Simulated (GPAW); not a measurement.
# Bands by layer and vacuum level of trilayer MgCl2

Aim: the bands that angle-resolved photoemission would see on trilayer MgCl2, and the vacuum level.

Calculated with GPAW 26.7.0; DFT, PBEsol, PAW datasets of GPAW, plane waves, scalar-relativistic.

### 1. The structure

The cell holds 9 atoms: 6 Cl and 3 Mg. Cell: a = 3.933 Å, b = 3.933 Å, c = 28.991 Å, α = 90.0°, β = 90.0°, γ = 90.0°. It derives from MgCl2. How the cell was made: sheets cut from a layered crystal; 3 sheets. Regions: L1, 1 atom (1 Cl); L2, 1 atom (1 Mg); L3, 1 atom (1 Cl); mid, 1 atom (1 Mg); rest, 5 atoms (4 Cl and 1 Mg). Vacuum lies along c.

Structure file:

```xyz
9
Lattice="3.9335 0.0000 0.0000 0.0000 3.9335 0.0000 0.0000 0.0000 28.9906" Properties=species:S:1:pos:R:3
Cl    0.0000    1.9667   21.4906
Mg    1.9667    1.9667   20.1596
Cl    1.9667    0.0000   18.8287
Cl    0.0000    1.9667   15.8263
Mg    1.9667    1.9667   14.4953
Cl    1.9667    0.0000   13.1643
Cl    0.0000    1.9667   10.1619
Mg    1.9667    1.9667    8.8310
Cl    1.9667    0.0000    7.5000
```

### 2. Relaxing the atoms

The cut or typed positions aren't at rest, and spectra shift with geometry, so the relaxation comes first.

Contents of run.py:

```python
import json
import numpy as np
from ase import Atoms
from ase.parallel import paropen
from gpaw import GPAW, PW, FermiDirac, Mixer, MixerDif, setup_paths
from ase.constraints import FixAtoms
from ase.optimize import BFGS

setup_paths.insert(0, '.')
atoms = Atoms(['Cl', 'Mg', 'Cl', 'Cl', 'Mg', 'Cl', 'Cl', 'Mg', 'Cl'],
              cell=[[3.933483, 0.0, 0.0], [0.0, 3.933483, 0.0], [0.0, 0.0, 28.990613]],
              scaled_positions=[[0.0, 0.5, 0.741296], [0.5, 0.5, 0.695385], [0.5, 0.0, 0.649475], [0.0, 0.5, 0.54591], [0.5, 0.5, 0.5], [0.5, 0.0, 0.45409], [0.0, 0.5, 0.350525], [0.5, 0.5, 0.304615], [0.5, 0.0, 0.258704]],
              pbc=(True, True, True))
params = dict(mode=PW(420),
              xc='PBEsol',
              kpts={'size': (6, 6, 1), 'gamma': True},
              occupations=FermiDirac(0.02),
              nbands=-9,
              maxiter=200,
              txt='gs.txt',
              mixer=Mixer(0.05, 8, 80))
atoms.calc = calc = GPAW(**params)
opt = BFGS(atoms, trajectory='relax.traj', logfile='relax.log')
done = opt.run(fmax=0.03, steps=45)
atoms.get_potential_energy()
ef = calc.get_fermi_level()
nk, ns = len(calc.get_ibz_k_points()), calc.get_number_of_spins()
out = dict(free=atoms.get_potential_energy(force_consistent=True), ef=ef, nel=calc.get_number_of_electrons(), cell=atoms.cell[:], frac=atoms.get_scaled_positions(wrap=False),
           eig=[[calc.get_eigenvalues(k, s) for k in range(nk)] for s in range(ns)], forces=atoms.get_forces(apply_constraint=False), done=bool(done))
out['v'] = calc.get_electrostatic_potential().mean(axis=(0, 1))
with paropen('out.json', 'w') as f:
    json.dump(out, f, default=lambda a: a.tolist())
```

Command:

```sh
> gpaw-setup -f PBEsol Cl > setup.log
> gpaw-setup -f PBEsol Mg > setup.log
> OMP_NUM_THREADS=1 mpirun -n 4 gpaw python run.py > run.log
```

Numbers of over 12 decimals in the logs are rounded to 6 here.

Log:

```text
__  _  _
 | _ |_)|_||  |
 |__||  | ||/\| - 26.7.0

units:  Angstrom and eV
cores:  4
OpenMP: True

Versions:

Paths:

Git-hashes:

OMP_NUM_THREADS: 1

Environment variables:
  GPAW_CPUPY:          False
  GPAW_DEBUG:          False
  GPAW_MPI_BACKEND:    cgpaw
  GPAW_MPI_OPTIONS:    None
  GPAW_NO_C_EXTENSION: False
  GPAW_NO_GPU_MPI:     False
  GPAW_TRACE:          False
  GPAW_USE_GPUS:       False

Input parameters:
  mode=PW(ecut=420.0),
  kpts=MonkhorstPack(size=(6, 6, 1), gamma=True),
  maxiter=200,
  mixer=Pulay(name='pulay', nmaxold=8, beta=0.05, weight=80, sigma=0.015, g_ss=None),
  nbands=-9,
  occupations=Occupations(name='fermi-dirac', width=0.02, fixmagmom=False),
  xc=XC(name='PBEsol')

Diagonalizing LCAO Hamiltonian
Converting LCAO to pw mode
   .---------.
  /|         |
 * |         |
 | |         |
 | |         |
 | |         |
 | |         |
 | |         |
 | |         |
 | |         |
 |Cl         |
 | |         |
 | |   Mg    |
 | |         |
 | |         |
 | |  Cl     |
 | |         |
 |Cl         |
 | |         |
 | |   Mg    |
 | |         |
 | |         |
 | |  Cl     |
 | |         |
 |Cl         |
 | |         |
 | |   Mg    |
[...]
| |  Cl     |
[...]
| .---------.
 |/         /
 *---------*

Atoms  # Å, Bohr magnetons
|   | symbol |        x |        y |         z |    initial magnetic moments |
|---|--------|----------|----------|-----------|-----------------------------|
| 0 |     Cl | 0.000000 | 1.966741 | 21.490625 | ( 0.0000,  0.0000,  0.0000) |
| 1 |     Mg | 1.966741 | 1.966741 | 20.159637 | ( 0.0000,  0.0000,  0.0000) |
| 2 |     Cl | 1.966741 | 0.000000 | 18.828678 | ( 0.0000,  0.0000,  0.0000) |
| 3 |     Cl | 0.000000 | 1.966741 | 15.826266 | ( 0.0000,  0.0000,  0.0000) |
| 4 |     Mg | 1.966741 | 1.966741 | 14.495306 | ( 0.0000,  0.0000,  0.0000) |
| 5 |     Cl | 1.966741 | 0.000000 | 13.164347 | ( 0.0000,  0.0000,  0.0000) |
| 6 |     Cl | 0.000000 | 1.966741 | 10.161935 | ( 0.0000,  0.0000,  0.0000) |
| 7 |     Mg | 1.966741 | 1.966741 |  8.830976 | ( 0.0000,  0.0000,  0.0000) |
| 8 |     Cl | 1.966741 | 0.000000 |  7.499988 | ( 0.0000,  0.0000,  0.0000) |

Unit cell  # Å
| periodic |        x |        y |         z |   lengths |    angles |
|----------|----------|----------|-----------|-----------|-----------|
|      yes | 3.933483 | 0.000000 |  0.000000 |  3.933483 | 90.000000 |
|      yes | 0.000000 | 3.933483 |  0.000000 |  3.933483 | 90.000000 |
|      yes | 0.000000 | 0.000000 | 28.990613 | 28.990613 | 90.000000 |

Number of symmetries: 8
Symmetry operations  # r_c * U_cc + t_c -> r_c
|   | kind |            matrix            |
|---|------|------------------------------|
| 0 |  E   |  1, 0, 0,  0, 1, 0,  0, 0, 1 |
| 1 |  σ   |  1, 0, 0,  0,-1, 0,  0, 0, 1 |
| 2 |  C2  |  0, 1, 0,  1, 0, 0,  0, 0,-1 |
| 3 |  S4  |  0, 1, 0, -1, 0, 0,  0, 0,-1 |
| 4 |  S4  |  0,-1, 0,  1, 0, 0,  0, 0,-1 |
| 5 |  C2  |  0,-1, 0, -1, 0, 0,  0, 0,-1 |
| 6 |  σ   | -1, 0, 0,  0, 1, 0,  0, 0, 1 |
| 7 |  C2  | -1, 0, 0,  0,-1, 0,  0, 0, 1 |

BZ-sampling:
  Number of BZ points: 36
  Number of IBZ points: 10

  Monkhorst-Pack size: [6, 6, 1]
  Monkhorst-Pack shift: [0.083333, 0.083333, 0.0]

K-points  # in reciprocal-cell coordinates
|   |                                coordinates |     weight |
|---|--------------------------------------------|------------|
| 0 | (  0.00000000,   0.00000000,   0.00000000) | 0.02777778 |
| 1 | (  0.16666667,   0.00000000,   0.00000000) | 0.11111111 |
| 2 | (  0.16666667,   0.16666667,   0.00000000) | 0.11111111 |
| 3 | (  0.33333333,   0.00000000,   0.00000000) | 0.11111111 |
| 4 | (  0.33333333,   0.16666667,   0.00000000) | 0.22222222 |
| 5 | (  0.33333333,   0.33333333,   0.00000000) | 0.11111111 |
| 6 | (  0.50000000,   0.00000000,   0.00000000) | 0.05555556 |
| 7 | (  0.50000000,   0.16666667,   0.00000000) | 0.11111111 |
| 8 | (  0.50000000,   0.33333333,   0.00000000) | 0.11111111 |
| 9 | (  0.50000000,   0.50000000,   0.00000000) | 0.02777778 |

Plane wave coefficients: 8833
Cutoff: 420.0 eV

Spin-components: 1 (collinear spins)
Bands:           45
Projectors:      45
Spin-degeneracy: 2
Datatype:        complex128

  Storage: CPU
  Wave functions: 63_597_600 bytes (15_899_400 per core)
  Projectors: 39_571_840 bytes (9_892_960 per core)

Parallelization:
  kpt:    2
  domain: 2
  band:   1

Density:
  Valence electrons: 72.0
  Components: 1
  Grid points: [ 20  20 140]
  Charge: 0.0  # |e|

Potential:
  Grid points: [ 20  20 140]

species:
  Cl:
    name:    Chlorine
    Z:       17.0
    valence: 7
    core:    10
    charge:  0.0  # [|e|]
    compensation charges:
      type: gauss
      rc: 0.25  # [Å]
      lmax: 2
    cutoffs:
      filter: 1.40  # [Å]
      core: 1.49  # [Å]
    projectors
    | kind |    occ | energy [eV] | rcut [Å] |
    |------|--------|-------------|----------|
    |   3s |  2.000 |     -20.615 |    0.794 |
    |   3p |  5.000 |      -8.561 |    0.794 |
    |    s |        |       6.597 |    0.794 |
    |    p |        |      18.651 |    0.794 |
    |    d |        |       0.000 |    0.794 |

    Using partial waves for Cl as LCAO basis

  Mg:
    name:    Magnesium
    Z:       12.0
    valence: 10
    core:    2
    charge:  0.0  # [|e|]
    compensation charges:
      type: gauss
      rc: 0.33  # [Å]
      lmax: 2
    cutoffs:
      filter: 1.86  # [Å]
      core: 0.54  # [Å]
    projectors
    | kind |    occ | energy [eV] | rcut [Å] |
    |------|--------|-------------|----------|
    |   2s |  2.000 |     -79.588 |    1.090 |
    |   3s |  2.000 |      -4.679 |    1.090 |
    |   2p |  6.000 |     -46.550 |    1.085 |
    |   3p |  0.000 |      -1.306 |    1.085 |
    |    d |        |       0.000 |    1.037 |

    Using partial waves for Mg as LCAO basis

Reference energy: -91529.681130  # eV

eigensolver:
  PPCG
  Converge bands: occupied
  niter=2

density mixing:
  Pulay-Mixer
  Linear mixing parameters: 0.05
  Old densities: 8
  Fourier metric: weight=80, sigma=0.015

occupation numbers:
  Fermi-Dirac:
    width: 0.0200  # eV

poisson solver:
  ecut: 3360.0  # eV

xc functional:
  name: PBEsol with 2 nearest neighbor stencil

Initialization done in: 1.890 s

convergence criteria:
- Maximum [total energy] change in last 3 cyles: 0.0005 eV / valence electron
- Maximum integral of absolute [dens]ity change: 0.0001 electrons / valence electron
- Maximum integral of absolute [eigenst]ate change: 4e-08 eV^2 / valence electron
maximum number of iterations: 200

SCF iterations
[...]
| 8 |     Cl |  1.966741 |  0.000000 |  7.701409 | ( 0.0000,  0.0000,  0.0000) |

Unit cell  # Å
| periodic |        x |        y |         z |   lengths |    angles |
|----------|----------|----------|-----------|-----------|-----------|
|      yes | 3.933483 | 0.000000 |  0.000000 |  3.933483 | 90.000000 |
|      yes | 0.000000 | 3.933483 |  0.000000 |  3.933483 | 90.000000 |
|      yes | 0.000000 | 0.000000 | 28.990613 | 28.990613 | 90.000000 |

Initialization done in: 0.181 s

convergence criteria:
- Maximum [total energy] change in last 3 cyles: 0.0005 eV / valence electron
- Maximum integral of absolute [dens]ity change: 0.0001 electrons / valence electron
- Maximum integral of absolute [eigenst]ate change: 4e-08 eV^2 / valence electron
maximum number of iterations: 200

SCF iterations
|iter     |     time |      energy | eigst |  dens |
|---------|----------|-------------|-------|-------|
|iter:   1|      17s |  -42.208391 | +0.56 |       |
|iter:   2|      18s |  -33.016743 | -0.76 | -1.00 |
|iter:   3|      19s |  -32.871291 | -1.86 | -1.64 |
|iter:   4|      19s |  -32.327156 | -1.27 | -1.70 |
|iter:   5|      20s |  -32.319581 | -1.77 | -2.09 |
|iter:   6|      20s |  -32.279781 | -1.99 | -2.00 |
|iter:   7|      21s |  -32.279876 | -3.21 | -2.38 |
|iter:   8|      22s |  -32.271731c| -2.70 | -2.41 |
|iter:   9|      22s |  -32.271166c| -3.63 | -2.89 |
|iter:  10|      23s |  -32.270925c| -4.60 | -2.99 |
|iter:  11|      23s |  -32.270743c| -4.68 | -3.14 |
|iter:  12|      24s |  -32.270757c| -4.91 | -3.45 |
|iter:  13|      25s |  -32.270723c| -5.37 | -3.54 |
|iter:  14|      25s |  -32.270724c| -6.60 | -4.07c|
|iter:  15|      26s |  -32.270724c| -6.96 | -4.12c|
|iter:  16|      27s |  -32.270724c| -7.04 | -4.39c|
|iter:  17|      27s |  -32.270724c| -7.70c| -4.90c|

Converged in 17 steps
SCF loop duration: 10.067 s (0.592 s/step)
Energy contributions relative to reference atoms: (reference = -91529.681130)

Energy contributions:
  Kinetic:          50.095714
  Coulomb:         -44.842441
  Zero:             -0.162483
  External:          0.000000
  Xc:              -37.361514
  Entropy:          -0.000000
  Spinorbit:         0.000000
  ----------------------------
  Free energy:     -32.270724
  Extrapolated:    -32.270724

dipole moment: (-44.187394, -44.187394, -0.000190)  # |e|*Ang

Fermi level: -1.195
Eigenvalues  # (at kpt = [0.000, 0.000, 0.000])
| band index |      eig [eV] | occ [0-2] |
|------------|---------------|-----------|
[...]
|        ... |               |           |
[...]
Gap: 5.350 eV
Transition (v -> c):
  (s=0, k=4, n=35, [0.33, 0.17, 0.00]) -> (s=0, k=0, n=36, [0.00, 0.00, 0.00])
Direct/indirect transitions are different
Direct gap: 5.396 eV
Transition at: (s=0, k=0, n=35, [0.00, 0.00, 0.00])

Forces  # eV/Ang
|        x |       y |        z |
|----------|---------|----------|
[...]
Force computation time: 0.099  # s
   .---------.
  /|         |
 * |         |
[...]
|Cl         |
[...]
| |   Mg    |
[...]
| |  Cl     |
[...]
|Cl         |
[...]
| |   Mg    |
[...]
| |  Cl     |
[...]
|Cl         |
[...]
| |   Mg    |
 | |         |
 | |         |
 | |  Cl     |
 | |         |
 | |         |
 | |         |
 | |         |
 | |         |
 | |         |
 | .---------.
 |/         /
 *---------*

Atoms  # Å, Bohr magnetons
|   | symbol |         x |         y |         z |    initial magnetic moments |
|---|--------|-----------|-----------|-----------|-----------------------------|
| 0 |     Cl |  0.000000 |  1.966741 | 21.469325 | ( 0.0000,  0.0000,  0.0000) |
| 1 |     Mg |  1.966741 |  1.966741 | 20.158075 | ( 0.0000,  0.0000,  0.0000) |
| 2 |     Cl |  1.966741 | -0.000000 | 18.848049 | ( 0.0000,  0.0000,  0.0000) |
| 3 |     Cl | -0.000000 |  1.966741 | 15.806226 | ( 0.0000,  0.0000,  0.0000) |
| 4 |     Mg |  1.966741 |  1.966741 | 14.495306 | ( 0.0000,  0.0000,  0.0000) |
| 5 |     Cl |  1.966741 |  0.000000 | 13.184387 | ( 0.0000,  0.0000,  0.0000) |
| 6 |     Cl |  0.000000 |  1.966741 | 10.142564 | ( 0.0000,  0.0000,  0.0000) |
| 7 |     Mg |  1.966741 |  1.966741 |  8.832538 | ( 0.0000,  0.0000,  0.0000) |
| 8 |     Cl |  1.966741 |  0.000000 |  7.521288 | ( 0.0000,  0.0000,  0.0000) |

Unit cell  # Å
| periodic |        x |        y |         z |   lengths |    angles |
|----------|----------|----------|-----------|-----------|-----------|
|      yes | 3.933483 | 0.000000 |  0.000000 |  3.933483 | 90.000000 |
|      yes | 0.000000 | 3.933483 |  0.000000 |  3.933483 | 90.000000 |
|      yes | 0.000000 | 0.000000 | 28.990613 | 28.990613 | 90.000000 |

Initialization done in: 0.180 s

convergence criteria:
- Maximum [total energy] change in last 3 cyles: 0.0005 eV / valence electron
- Maximum integral of absolute [dens]ity change: 0.0001 electrons / valence electron
- Maximum integral of absolute [eigenst]ate change: 4e-08 eV^2 / valence electron
maximum number of iterations: 200

SCF iterations
|iter     |     time |      energy | eigst |  dens |
|---------|----------|-------------|-------|-------|
|iter:   1|      28s |  -35.116959 | -0.53 |       |
|iter:   2|      28s |  -34.626996 | -1.61 | -1.50 |
|iter:   3|      29s |  -32.989243 | -0.54 | -1.56 |
|iter:   4|      29s |  -32.990408 | -1.91 | -1.89 |
|iter:   5|      30s |  -32.840896 | -2.14 | -1.95 |
|iter:   6|      31s |  -32.764008 | -2.06 | -2.32 |
|iter:   7|      31s |  -32.738663 | -3.06 | -2.18 |
|iter:   8|      32s |  -32.735219c| -3.01 | -2.49 |
|iter:   9|      32s |  -32.734993c| -4.58 | -2.79 |
|iter:  10|      33s |  -32.733604c| -3.54 | -2.82 |
|iter:  11|      34s |  -32.733595c| -4.88 | -3.36 |
|iter:  12|      34s |  -32.733565c| -5.69 | -3.42 |
|iter:  13|      35s |  -32.733557c| -5.78 | -3.68 |
|iter:  14|      35s |  -32.733558c| -6.37 | -3.97 |
|iter:  15|      36s |  -32.733556c| -6.70 | -4.09c|
|iter:  16|      37s |  -32.733556c| -7.59c| -4.60c|

Converged in 16 steps
SCF loop duration: 9.413 s (0.588 s/step)
Energy contributions relative to reference atoms: (reference = -91529.681130)

Energy contributions:
  Kinetic:          27.018705
  Coulomb:         -26.733592
  Zero:             -0.143180
  External:          0.000000
  Xc:              -32.875489
  Entropy:          -0.000000
  Spinorbit:         0.000000
  ----------------------------
  Free energy:     -32.733556
  Extrapolated:    -32.733556

dipole moment: (-44.194647, -44.194647, 0.000424)  # |e|*Ang

Fermi level: -3.558
Eigenvalues  # (at kpt = [0.000, 0.000, 0.000])
| band index |      eig [eV] | occ [0-2] |
|------------|---------------|-----------|
[...]
|        ... |               |           |
[...]
|         37 |         1.232 |     0.000 |
|         38 |         1.692 |     0.000 |
|         39 |         2.301 |     0.000 |
|         40 |         2.396 |     0.000 |
|         41 |         2.430 |     0.000 |
|         42 |         3.658 |     0.000 |
|         43 |         3.891 |     0.000 |
|         44 |         4.483 |     0.000 |

Gap: 4.963 eV
Transition (v -> c):
  (s=0, k=6, n=35, [0.50, 0.00, 0.00]) -> (s=0, k=0, n=36, [0.00, 0.00, 0.00])
Direct/indirect transitions are different
Direct gap: 5.017 eV
Transition at: (s=0, k=0, n=35, [0.00, 0.00, 0.00])

Forces  # eV/Ang
|        x |       y |        z |
|----------|---------|----------|
[...]
|  0.00000 | 0.00000 | -0.00198 |  # Mg   1
|  0.00000 | 0.00000 | -0.00098 |  # Cl   2
| -0.00000 | 0.00000 |  0.00082 |  # Cl   3
|  0.00000 | 0.00000 |  0.00000 |  # Mg   4
|  0.00000 | 0.00000 | -0.00082 |  # Cl   5
|  0.00000 | 0.00000 |  0.00098 |  # Cl   6
|  0.00000 | 0.00000 |  0.00198 |  # Mg   7
|  0.00000 | 0.00000 |  0.00841 |  # Cl   8

Force computation time: 0.099  # s
```

The job ended after 40 s (4 MPI ranks of AMD EPYC 9R45, shared host; 2.7 min of CPU time).

Relaxation path:

| step | energy less that of the first step (eV) | largest force (eV/Å) |
| --- | --- | --- |
| 1 | 0.0000 | 0.1001 |
| 2 | -0.0008 | 0.1076 |
| 3 | 0.4568 | 0.9467 |
| 4 | -0.0061 | 0.0084 |

The atoms that moved most (Å):

| atom | dx | dy | dz | length |
| --- | --- | --- | --- | --- |
| Cl1 | 0.000 | 0.000 | -0.021 | 0.021 |
| Cl9 | 0.000 | 0.000 | 0.021 | 0.021 |
| Cl6 | 0.000 | 0.000 | 0.020 | 0.020 |
| Cl4 | 0.000 | 0.000 | -0.020 | 0.020 |
| Cl7 | 0.000 | 0.000 | -0.019 | 0.019 |
| Cl3 | 0.000 | 0.000 | 0.019 | 0.019 |

The relaxed structure:

```cif
data_structure
_symmetry_space_group_name_H-M 'P 1'
_symmetry_Int_Tables_number 1
_cell_length_a 3.9335
_cell_length_b 3.9335
_cell_length_c 28.9906
_cell_angle_alpha 90.000
_cell_angle_beta 90.000
_cell_angle_gamma 90.000
_cell_volume 448.55
loop_
_atom_site_label
_atom_site_type_symbol
_atom_site_fract_x
_atom_site_fract_y
_atom_site_fract_z
_atom_site_occupancy
Cl1 Cl 0.00000 0.50000 0.74056 1
Mg2 Mg 0.50000 0.50000 0.69533 1
Cl3 Cl 0.50000 0.00000 0.65014 1
Cl4 Cl 0.00000 0.50000 0.54522 1
Mg5 Mg 0.50000 0.50000 0.50000 1
Cl6 Cl 0.50000 0.00000 0.45478 1
Cl7 Cl 0.00000 0.50000 0.34986 1
Mg8 Mg 0.50000 0.50000 0.30467 1
Cl9 Cl 0.50000 0.00000 0.25944 1
```

Numbers from this step:

- free energy: -32.73 eV
- Fermi energy: -3.558 eV
- gap on the k-mesh: 4.963 eV
- ionisation potential, upper face: 8.048 eV
- upper vacuum level less the lowest empty level (Kohn–Sham affinity): 3.084 eV
- ionisation potential, lower face: 8.048 eV

The relaxation ends 0.7 meV an atom lower, with a reported largest force of 0.0084 eV/Å.

(Part 1 of 3 ends here.)

[Logs are printed without paths, hosts, clocks, repeated set-up lines and the standing remarks that a program may print on its own settings, such as how far it seeks lower states.]

[Hosts, paths, dates, database ids (printed as entryN), source tags and the programs' standing remarks are cut or masked in the printed files.]

[Maps of the electrostatic potential energy from the unnamed code leave out the sawtooth potential of an applied field or a dipole correction, so their vacuum need not be flat; work functions include it.]
